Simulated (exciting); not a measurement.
# O K-edge absorption of CaSnO3, all-electron BSE, part 2 of 2

Aim: the O K absorption edge of CaSnO3 with the electron–hole interaction treated explicitly, and what each term of the kernel does.

exciting sodium; X-ray absorption, core-level Bethe-Salpeter equation, exchange and statically screened direct term, Tamm-Dancoff, all-electron LAPW+lo LDA.

So far. Step 6 (Exchange alone): Maxima (height): 3.6 eV (0.60), 5.8 eV (0.53), 8.8 eV (0.86), 18.4 eV (0.26) and 20.1 eV (0.29); 1 lower ones aren't listed. Against the independent-particle run the r.m.s. difference is 3 %. Step 7 (Direct term alone): Maxima (height): 0.3 eV (0.81), 1.4 eV (1.02), 6.4 eV (0.60), 12.5 eV (0.17) and 18.9 eV (0.20). The spectrum differs from the singlet run by 3 % r.m.s.

### Step 8. Shipped basis

Changed against the first singlet run: added local orbitals (Ha) from 0.9 to none.

input.xml

```
<input>
  <title>CaSnO3</title>
  <structure speciespath="." autormt="false" epslat="1.0e-5">
    <crystal>
      <basevect>5.1844993665 2.9932721048 9.6291028719</basevect>
      <basevect>-5.1844993665 2.9932721048 9.6291028719</basevect>
      <basevect>0.0000000000 -5.9865442097 9.6291028719</basevect>
    </crystal>
    <species speciesfile="Sn.xml" rmt="2.139">
      <atom coord="0.8447000000 0.8447000000 0.8447000000"/>
      <atom coord="0.1553000000 0.1553000000 0.1553000000"/>
    </species>
    <species speciesfile="Ca.xml" rmt="2.353">
      <atom coord="0.6330000000 0.6330000000 0.6330000000"/>
      <atom coord="0.3670000000 0.3670000000 0.3670000000"/>
    </species>
    <species speciesfile="O.xml" rmt="1.551">
      <atom coord="0.0400000000 0.8000000000 0.4470000000"/>
      <atom coord="0.8000000000 0.4470000000 0.0400000000"/>
      <atom coord="0.4470000000 0.0400000000 0.8000000000"/>
      <atom coord="0.9600000000 0.2000000000 0.5530000000"/>
      <atom coord="0.2000000000 0.5530000000 0.9600000000"/>
      <atom coord="0.5530000000 0.9600000000 0.2000000000"/>
    </species>
  </structure>
  <groundstate do="skip" xctype="LDA_PW" ngridk="3 3 3" rgkmax="6.5" gmaxvr="14" nempty="8" swidth="0.001" maxscl="100" epsengy="1e-5"/>
  <xs xstype="BSE" ngridk="2 2 2" ngridq="2 2 2" vkloff="0.097 0.273 0.493" rgkmax="6.5" nempty="58" gqmax="3" lmaxapwwf="5" lmaxemat="2" broad="0.01654" tevout="true">
    <energywindow intv="18.036 19.653" points="439"/>
    <screening screentype="full" nempty="89"/>
    <BSE xas="true" xasspecies="3" xasatom="1" xasedge="K" bsetype="singlet" nstlxas="1 54"/>
    <qpointset>
      <qpoint>0 0 0</qpoint>
    </qpointset>
    <plan>
      <doonly task="xsgeneigvec"/>
      <doonly task="writepmatxs"/>
      <doonly task="scrgeneigvec"/>
      <doonly task="scrwritepmat"/>
      <doonly task="screen"/>
      <doonly task="scrcoulint"/>
      <doonly task="exccoulint"/>
    </plan>
  </xs>
</input>
```

input.xml for the last start (plan only)

```
  <plan>
    <doonly task="bse"/>
  </plan>
```

On the command line:

```bash
> OMP_NUM_THREADS=1 mpirun -n 2 exciting
> OMP_NUM_THREADS=2 exciting
```

Numbers of over 12 decimals in the logs are rounded to 6 here.

What it wrote:

```text
| EXCITING SODIUM started for task xsgeneigvec ( 301)                          =
One-shot GS runs for BSE calculations
One-shot GS runs for k+qmt/2 grids
Info(xsgeneigvec): Generating eigenvectors for Q-point      1
Info(xsgeneigvec): Generation of eigenvectors finished
| EXCITING SODIUM started for task writepmatxs ( 320)                          =
Info(writepmatxs): Momentum matrix elements finished
| EXCITING SODIUM started for task scrgeneigvec ( 401)                         =
One-shot GS runs for BSE calculations
One-shot GS runs for k+qmt/2 grids
[...]
Info(setup_bse_block): Setting up RR part of hamiltonian
Info(setup_bse_block): Singlet spin state
Info(bse): Diagonalizing RR Hamiltonian (TDA)
Info(bse): Invoking Lapack routine ZHEEVR
       864 eigen solutions found in the interval:
         i1=       1 i2=     864
Info(bse): Writing excition energies and oscillator strengths to text file.
Info(makespectrum_dist): Making spectrum using formula for coupling with time reversed AR basis.
Info(makespectrum_dist): Using formalism for vanishing momentum transfer.
Info(writederived): Writing quantities derived from the macroscopic dielectric function.
Info(bselauncher): Spectrum finished for iqmt=  1
Info(bselauncher): All done for BSE type singlet
```

Wall time 11 min (2 MPI ranks of Arm Neoverse V1, shared host).

The spectrum differs from the singlet run by 4 % r.m.s. The first bright state moves from -0.49 to -0.42 eV. The lowest bare transition of this run lies at 0.80 eV, against 0.73. 

| E (eV) | first run | this run |
| --- | --- | --- |
| -4.0 | 0.03 | 0.02 |
| -3.0 | 0.04 | 0.04 |
| -2.0 | 0.07 | 0.06 |
| -1.0 | 0.20 | 0.18 |
| 0.0 | 0.62 | 0.57 |
| 1.0 | 0.85 | 0.80 |
| 2.0 | 0.89 | 0.89 |
| 3.0 | 0.72 | 0.71 |
| 4.0 | 0.60 | 0.59 |
| 5.0 | 0.56 | 0.55 |
| 6.0 | 0.57 | 0.54 |
| 7.0 | 0.58 | 0.57 |
| 8.0 | 0.42 | 0.42 |
| 9.0 | 0.26 | 0.26 |
| 10.0 | 0.22 | 0.21 |
| 11.0 | 0.17 | 0.16 |
| 12.0 | 0.16 | 0.14 |
| 13.0 | 0.17 | 0.17 |
| 14.0 | 0.16 | 0.15 |
| 15.0 | 0.15 | 0.14 |
| 16.0 | 0.18 | 0.15 |
| 17.0 | 0.18 | 0.16 |
| 18.0 | 0.18 | 0.16 |
| 19.0 | 0.20 | 0.18 |
| 20.0 | 0.17 | 0.15 |

### Step 9. From independent particles to the full kernel

| level | curve passes 0.15 (eV) | highest maximum (eV) | its height |
| --- | --- | --- | --- |
| IP | 1.3 | 8.8 | 0.85 |
| RPA | 1.3 | 8.8 | 0.86 |
| direct only | -1.2 | 1.4 | 1.02 |
| singlet | -1.2 | 1.4 | 1.00 |

| E (eV) | IP | RPA | direct only | singlet |
| --- | --- | --- | --- | --- |
| -4.0 | 0.01 | 0.01 | 0.03 | 0.03 |
| -3.0 | 0.01 | 0.01 | 0.04 | 0.04 |
| -2.0 | 0.02 | 0.02 | 0.07 | 0.07 |
| -1.0 | 0.03 | 0.02 | 0.22 | 0.20 |
| 0.0 | 0.05 | 0.04 | 0.69 | 0.62 |
| 1.0 | 0.12 | 0.11 | 0.89 | 0.85 |
| 2.0 | 0.26 | 0.24 | 0.89 | 0.89 |
| 3.0 | 0.48 | 0.45 | 0.72 | 0.72 |
| 4.0 | 0.60 | 0.59 | 0.59 | 0.60 |
| 5.0 | 0.54 | 0.53 | 0.56 | 0.56 |
| 6.0 | 0.53 | 0.53 | 0.57 | 0.57 |
| 7.0 | 0.49 | 0.48 | 0.57 | 0.58 |
| 8.0 | 0.65 | 0.63 | 0.40 | 0.42 |
| 9.0 | 0.84 | 0.85 | 0.25 | 0.26 |
| 10.0 | 0.56 | 0.58 | 0.21 | 0.22 |
| 11.0 | 0.43 | 0.44 | 0.16 | 0.17 |
| 12.0 | 0.29 | 0.30 | 0.16 | 0.16 |
| 13.0 | 0.23 | 0.23 | 0.17 | 0.17 |
| 14.0 | 0.25 | 0.26 | 0.16 | 0.16 |
| 15.0 | 0.22 | 0.23 | 0.15 | 0.15 |
| 16.0 | 0.20 | 0.20 | 0.17 | 0.18 |
| 17.0 | 0.22 | 0.22 | 0.18 | 0.18 |
| 18.0 | 0.24 | 0.24 | 0.18 | 0.18 |
| 19.0 | 0.24 | 0.24 | 0.20 | 0.20 |
| 20.0 | 0.28 | 0.29 | 0.17 | 0.17 |

### Step 10. Results

```yaml
absorber_and_edge: O K, atom 5
surroundings: 1 Sn at 2.01 Å, 1 Sn at 2.06 Å, 1 Ca at 2.29 Å and 1 Ca at 2.57 Å (4-fold, site symmetry 1)
first_bright_state: -0.49 eV from the Kohn–Sham onset, on this mesh
highest_maximum: 1.4 eV
cost_of_the_bse_run: 11 min on 2 MPI ranks of Arm Neoverse V1, shared host; the last task ran on as many threads
```

In words: Is a core exciton bound? Undecided on this mesh: the first bright state (over 5 % of the brightest) lies at -0.49 eV from the Kohn–Sham onset and at -1.22 eV from the lowest bare transition of its own mesh. Changing the added local orbitals (Ha) from 0.9 to none alters the spectrum by 4 % r.m.s. Exchange alone changes the independent-particle spectrum by 3 % r.m.s. Leaving exchange out of the full kernel changes the spectrum by 3 % r.m.s. A mesh of 8 points doesn't converge binding energies, and fine structure above the first lines is partly noise of the mesh. Exchange and the short-range direct term aren't converged in the kernel cutoff. The zero comes from the unshifted 3×3×3 ground-state mesh; it is exact only where the band minimum lies on that mesh. The Kohn–Sham onset, 503 eV, is no photon energy: the scale needs a rigid shift. No quasiparticle correction widens the gap or stretches the bands. Vibrations and energy-dependent lifetimes are left out. The structure is a published determination, not relaxed.

[Banner, clock and machine lines of the logs are left out without a mark of their own.]

[Logs are printed without paths, hosts, clocks, repeated set-up lines and the standing remarks that a program may print on its own settings, such as how far it seeks lower states.]

[Hosts, paths, dates, database ids (printed as entryN), source tags and the programs' standing remarks are cut or masked in the printed files.]
